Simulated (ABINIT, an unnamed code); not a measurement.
# Do two plane-wave codes agree on Cu2WS4 (P-42m)?, part 3 of 3

Wanted: a cross-check of GW on Cu2WS4 (P-42m) between programs and kinds of potentials.

ABINIT 10.8.3 and the unnamed code; LDA and many-body steps on it, plane waves. Known limits of the many-body steps: not at the basis limit; d shell near the gap, gap tends to lie low; no spin-orbit coupling; coarse k mesh.

So far. Step 6 (ABINIT, norm-conserving, contour deformation): Against G0W0 in ABINIT (2×2×2 mesh, 172 bands, screening to 141.5 eV, Godby-Needs plasmon pole), the gap moves by −0.067 eV. Step 7 (unnamed code, norm-conserving, Godby-Needs plasmon pole): Against G0W0 in ABINIT (2×2×2 mesh, 172 bands, screening to 141.5 eV, Godby-Needs plasmon pole), the gap moves by −0.028 eV.

In doubt: one-shot GW on d or f shells is unsure (step 8), so the values of those runs are not to be relied on; a PseudoDojo file used here is known to give poor structures and forces (steps 2, 3, 4, 5, 6, 7, 9), which bears on pressures, cells, forces and phonons.

## Step 8: unnamed code, PAW, contour deformation

This step: G0W0 on LDA, plane waves, PAW.

Input file input.yaml:

```yaml
crystal:
  lattice:
    - [5.41400866, 0.0, 0.0]
    - [0.0, 5.41400866, 0.0]
    - [0.0, 0.0, 5.48392859]
  atoms:
    - { symbol: Cu, position: [0.0, 0.5, 0.0] }
    - { symbol: Cu, position: [0.5, 0.0, 0.0] }
    - { symbol: W, position: [0.0, 0.0, 0.0] }
    - { symbol: S, position: [0.23815294, 0.76184706, 0.23519038] }
    - { symbol: S, position: [0.76184706, 0.76184706, 0.76480962] }
    - { symbol: S, position: [0.23815294, 0.23815294, 0.76480962] }
    - { symbol: S, position: [0.76184706, 0.23815294, 0.23519038] }
kpoints:
  mp_grid: { grid: [2, 2, 2] }
hamiltonian:
  xc: lda
scf:
  occupations: { method: fixed }
gw:
  n_empty_bands: 134
  ecut_chi: 141.5
  qp_bands: [v2, c2]
  qp_kpoints: [[0.5, 0.5, 0.5], [0.5, 0.0, 0.0], [0.0, 0.0, 0.0]]
  screening: { model: contour_deformation }
```

Started as:

```sh
$ dft run input.yaml --threads 4 --pin off --max-ram 14745MiB --backend cpu --events-out ev --progress --plain --runs-dir out
```

Numbers of over 12 decimals in the logs are rounded to 6 here.

The log of the run:

```text
[...]
Crystal: 7 atoms, lattice volume = 160.742 Å³
Basis set: ecut = 420 eV, 3127 PW (Γ)
Bands: 46, of which v1, the nominal top of the filled ones, is band 38 counted from 1 (37 counted from 0)
Symmetry: 8 space group operations
[...]
k-points: 6 of 8
[...]
SCF iter   1: F=—  HF=-26722.229611 eV  |F-HF|=—  |Δ(HF+E_count)|=         —  Δρ=1.09e-2  dr2=1.96e-1  ethr=1.77e-3  ⟨swp⟩=5.0  Hψ=952  notcnv=0  defer=34
[...]
SCF iter   9: F=-26722.195251 eV  HF=-26722.195251 eV  |F-HF|=1.11e-9  |Δ(HF+E_count)|=   1.75e-8  Δρ=1.68e-6  dr2=8.45e-9  ethr=1.32e-10  ⟨swp⟩=10.7  Hψ=934  notcnv=0
SCF 1 converged in 9 iterations: F = -26722.195251 eV  dr2 = 8.45e-9
[...]
NSCF: frozen V_eff on 6 k-points
G₀W₀ screening: q 1/6
[... further progress lines ...]
SCF converged after 9 iterations
Free energy (F): -26722.195251 eV
[...]
Internal energy: -26722.195251 eV  (E = F + TS)
E sigma→0 (E₀):  -26722.195251 eV
Fermi energy:    5.658707 eV
[...]
--- Band table (eV; the first three rows and the last of 6) ---
  k-point 0: bands = [... 34 lower, 4.2332, 4.8252, 4.8252, 5.2210, 7.1896, 7.3584, 7.7783, 8.2158, ... 4 higher]
  k-point 1: bands = [... 34 lower, 3.9812, 4.6826, 4.9588, 4.9588, 7.2036, 7.6931, 7.7345, 8.2056, ... 4 higher]
  k-point 2: bands = [... 34 lower, 4.0433, 4.4603, 5.1930, 5.3004, 7.0270, 7.6513, 8.1570, 8.2105, ... 4 higher]
  k-point 5: bands = [... 34 lower, 3.8026, 5.6527, 5.6527, 5.6587, 7.8451, 7.8575, 8.7282, 8.7282, ... 4 higher]
--- G₀W₀: contour deformation, 7 samples at zero and on the imaginary axis and 1 off it, 8 q-points, 134 empty bands' worth ---
[...]
0    37      4.8252   -32.8772     5.4390   -27.4544  0.6885     4.8415     4.8415  root
     0    38      5.2210   -30.9047     4.9524   -25.9470  0.6935     5.2156     5.2156  root
     0    39      7.1896   -16.7468    -3.1626   -21.0946  0.7338     8.4094     8.3749  root
     0    40      7.3584   -19.7411    -2.9044   -23.9021  0.7304     8.6551     8.6150  root
     2    37      5.1930   -28.5122     4.6205   -23.8167  0.6985     5.1179     5.1182  root
     2    38      5.3004   -26.8400     4.1696   -22.5760  0.7039     5.2058     5.2060  root
     2    39      7.0270   -16.4165    -2.7587   -20.2557  0.7413     8.1309     8.1074  root
     2    40      7.6513   -17.4843    -3.5495   -22.3012  0.7252     8.9686     8.9187  root
     5    37      5.6527   -27.3468     4.0858   -23.1829  0.7079     5.5745     5.5747  root
     5    38      5.6587   -30.0567     4.5927   -25.4265  0.7071     5.6212     5.6212  root
     5    39      7.8451   -16.9323    -3.0178   -21.0821  0.7291     9.0120     8.9770  root
     5    40      7.8575   -14.5785    -3.4675   -19.1588  0.7258     9.0080     8.9703  root
```

The job ended after 8.6 s (4 threads of Intel Xeon 6975P-C (Granite Rapids), shared host; peak memory 0.86 GiB).

This step gave:

* G0W0 gap on the points computed: 2.486 eV
* starting gap on the mesh: 1.368 eV
* Z at the valence top: 0.7071
* Z at the conduction bottom: 0.7413
* k of the valence top: -0.5, -0.5, -0.5
* k of the conduction bottom: 0, -0.5, 0
* gap by the linearised equation: 2.510 eV

Against G0W0 in ABINIT (2×2×2 mesh, 172 bands, screening to 141.5 eV, contour deformation), the gap moves by −0.163 eV.

## Step 9: unnamed code, norm-conserving, contour deformation

This step: G0W0 on LDA, plane waves, norm-conserving pseudopotentials.

Changes to input.yaml since step 8:

```diff
@@ -17,2 +17,3 @@
   xc: lda
+  pseudopotentials: { kind: nc, accuracy: standard }
 scf:
@@ -25 +26,4 @@
   screening: { model: contour_deformation }
+  pair_densities: pseudo
+basis:
+  ecutwfc: 1034.03
```

The log of the run:

```text
[...]
Crystal: 7 atoms, lattice volume = 160.742 Å³
Basis set: ecut = 1034.03 eV, 12149 PW (Γ)
Bands: 46, of which v1, the nominal top of the filled ones, is band 38 counted from 1 (37 counted from 0)
Symmetry: 8 space group operations
[...]
k-points: 6 of 8
[...]
2    39      7.1322   -12.9755    -2.8304   -16.7346  0.7425     8.0775     8.0609  root
     2    40      7.7547   -13.2983    -3.5983   -18.0485  0.7259     8.9464     8.9066  root
     5    37      5.7608   -23.6680     3.8905   -19.3740  0.7105     5.3536     5.3574  root
     5    38      5.7674   -25.9161     4.3196   -21.2436  0.7112     5.4118     5.4146  root
     5    39      7.9468   -13.2290    -3.0420   -17.1630  0.7295     8.8587     8.8388  root
     5    40      7.9570   -11.2124    -3.4452   -15.5625  0.7250     8.8851     8.8619  root
[key lines of the parts left out:]
SCF converged after 10 iterations
Free energy (F): -13583.351294 eV
Fermi energy:    5.767381 eV
```

Wall time 14 s (4 threads); peak memory 1.6 GiB; 52 s of CPU time.

This step gave:

```
G0W0 gap on the points computed : 2.646 eV
starting gap on the mesh        : 1.365 eV
k of the valence top            : -0.5, -0.5, -0.5
k of the conduction bottom      : 0, -0.5, 0
gap by the linearised equation  : 2.666 eV
```

Against G0W0 in ABINIT (2×2×2 mesh, 172 bands, screening to 141.5 eV, contour deformation), the gap moves by −0.003 eV.

## Step 10: Side by side

Times are wall times on the hardware named with each run, good to a factor of about two.

```tsv
run	mesh	bands	screening cutoff (eV)	DFT gap (eV)	gap on the mesh (eV)	direct (eV)	ε∞ used	time
ABINIT, norm-conserving, Godby-Needs plasmon pole	2×2×2	172	141.5	1.373	2.716	3.164	4.94	-
ABINIT, norm-conserving, contour deformation	2×2×2	172	141.5	1.373	2.649	3.070	5.08	-
unnamed code, norm-conserving, Godby-Needs plasmon pole	2×2×2	172	141.5	1.365	2.688	-	5.78	14 s
unnamed code, PAW, contour deformation	2×2×2	172	141.5	1.368	2.486	-	5.77	8.6 s
unnamed code, norm-conserving, contour deformation	2×2×2	172	141.5	1.365	2.646	-	5.78	14 s
```

## Step 11: What came out

```
ABINIT, norm-conserving, Godby-Needs plasmon pole : 2.716 eV
ABINIT, norm-conserving, contour deformation      : 2.649 eV
unnamed code, norm-conserving, Godby-Needs plasmon pole : 2.688 eV
unnamed code, PAW, contour deformation                  : 2.486 eV
unnamed code, norm-conserving, contour deformation      : 2.646 eV
known limits                                      : not at the basis limit; d shell near the gap, gap tends to lie low; no spin-orbit coupling; coarse k mesh
```

In words: unnamed code, norm-conserving, Godby-Needs plasmon pole lies −0.028 eV from ABINIT, norm-conserving, Godby-Needs plasmon pole; the starts differ by −0.009 eV and the shifts by −0.019 eV. The unnamed code solves the quasiparticle equation for its root while ABINIT linearises it; linearised, the unnamed code gives 2.695 eV, −0.021 eV from ABINIT. The unnamed code, PAW, contour deformation lies −0.163 eV from ABINIT, norm-conserving, contour deformation; the starts differ by −0.005 eV and the shifts by −0.158 eV. The unnamed code solves the quasiparticle equation for its root while ABINIT linearises it; linearised, the unnamed code gives 2.510 eV, −0.139 eV from ABINIT. The unnamed code, norm-conserving, contour deformation lies −0.003 eV from ABINIT, norm-conserving, contour deformation; the starts differ by −0.009 eV and the shifts by +0.006 eV. The unnamed code solves the quasiparticle equation for its root while ABINIT linearises it; linearised, the unnamed code gives 2.666 eV, +0.017 eV from ABINIT. Rows with PAW differ in potentials and in the treatment of core-valence exchange; only pairs with norm-conserving files and the same frequency model test the programs themselves. The unnamed code builds its density on the GW mesh itself and its time holds the whole chain; ABINIT read a density from a denser mesh. Bands and cutoff are finite, so the gap is not at the basis limit. The miss can reach some tenths of an eV and take either sign; the mesh is an error of its own. In the G0W0 runs levels were corrected at 3 k points alone, so a gap called «on the mesh» is the least over those, and an edge elsewhere would be missed. The 2×2×2 mesh is coarse for this cell (its supercell is 11 Å along the shortest edge). The RPA ε∞ on it, from the LDA start, is 3.95 and 6.70; such meshes misread the long-range screening, most where the gap is narrow. A d shell, filled or nearly so, lies near the gap. One-shot GW converges very slowly in bands there, not always from below, and on a semilocal start the gap tends to come out low; starts rich in exact exchange can overshoot instead. The many-body steps are scalar-relativistic: spin-orbit coupling is not in them.

[Paths, hosts, dates, memory and timing lines, banners, echoed tables and standing remarks are left out of the program output.]

[Logs are printed without paths, hosts, clocks, repeated set-up lines and the standing remarks that a program may print on its own settings, such as how far it seeks lower states.]

[Runs of the session that timed out or met a known fault of the program may be left out.]

[Hosts, paths, dates, database ids (printed as entryN), source tags and the programs' standing remarks are cut or masked in the printed files.]

[G0W0 gaps are taken among the corrected bands and points alone; a level outside them can change the order at an edge.]

[Where the unnamed code stands beside ABINIT at settings called matched, ABINIT's density can come from a denser mesh and the files from another edition; pairs whose starting gaps differed by over 0.03 eV were left out, so agreement reads better than it is.]
